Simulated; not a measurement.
Consider EuZn2P2, space group P-3m1.

```xyz
5
Lattice="4.0642 0.0000 0.0000 -2.0321 3.5197 0.0000 0.0000 0.0000 6.9107" Properties=species:S:1:pos:R:3 pbc="T T T"
Eu    0.0000    0.0000    0.0000
Zn    2.0321    1.1732    2.5289
Zn    0.0000    2.3465    4.3818
P     2.0321    1.1732    5.0432
P     0.0000    2.3465    1.8675
```

Method: PBE with U = 6 eV on Eu f; plane-wave spin-polarised DFT, collinear, default PAW files, self-consistent single point. Settings: cutoff 420 eV, 12×12×8 k-mesh, Fermi-Dirac occupations, smearing width 0.1 eV, initial order ferro +, supercell matrix ([1, 0, 0], [0, 1, 0], [0, 0, 1]), start orbitals atoms, starting moments 7 0 0 0 0 μB. The run is spin-polarised. Functional: PBE with U = 6 eV on Eu f. The cell is a computed entry of a database, at its computed volume; whether it is the phase that this substance takes at low temperature was not checked, so the results belong to this structure alone. The 4f shell is half filled, so it carries no orbital moment to first order.

Q: What does the calculation give for the site moment?

By Hund's rule a half-filled 4f shell holds seven parallel spins, so Eu carries about 7 μB. The site moments add up to 6.79 μB, near the cell's 7.00 μB; the rest lies between the atoms. Symmetry leaves 3 kinds of site among the 5 atoms, and equivalent atoms carry values of equal size. Of the site moment by atom, the largest in size is 6.86 μB, on Eu1.

Site moment by atom:

```
atom  site moment (μB)
 Eu1              6.86
 Zn2              0.00
 Zn3              0.00
  P4             -0.03
  P5             -0.03
```

The run (SCF, PBE+U, spin-polarised, EuZn2P2, 5 atoms, k-mesh 12×12×8, cutoff 420 eV) took 31 s on 4 threads of Arm Neoverse V2, shared host.

[Logs and program files are shortened in this print: banners, set-up blocks, solver, clock and traceback lines can be left out without a mark of their own.]

[Logs are printed without paths, hosts, clocks, repeated set-up lines and the standing remarks that a program may print on its own settings, such as how far it seeks lower states.]

[Hosts, paths, dates, database ids (printed as entryN), source tags and the programs' standing remarks are cut or masked in the printed files.]

[Where a cell is said to come from a database of computed structures, the database is the Materials Project.]
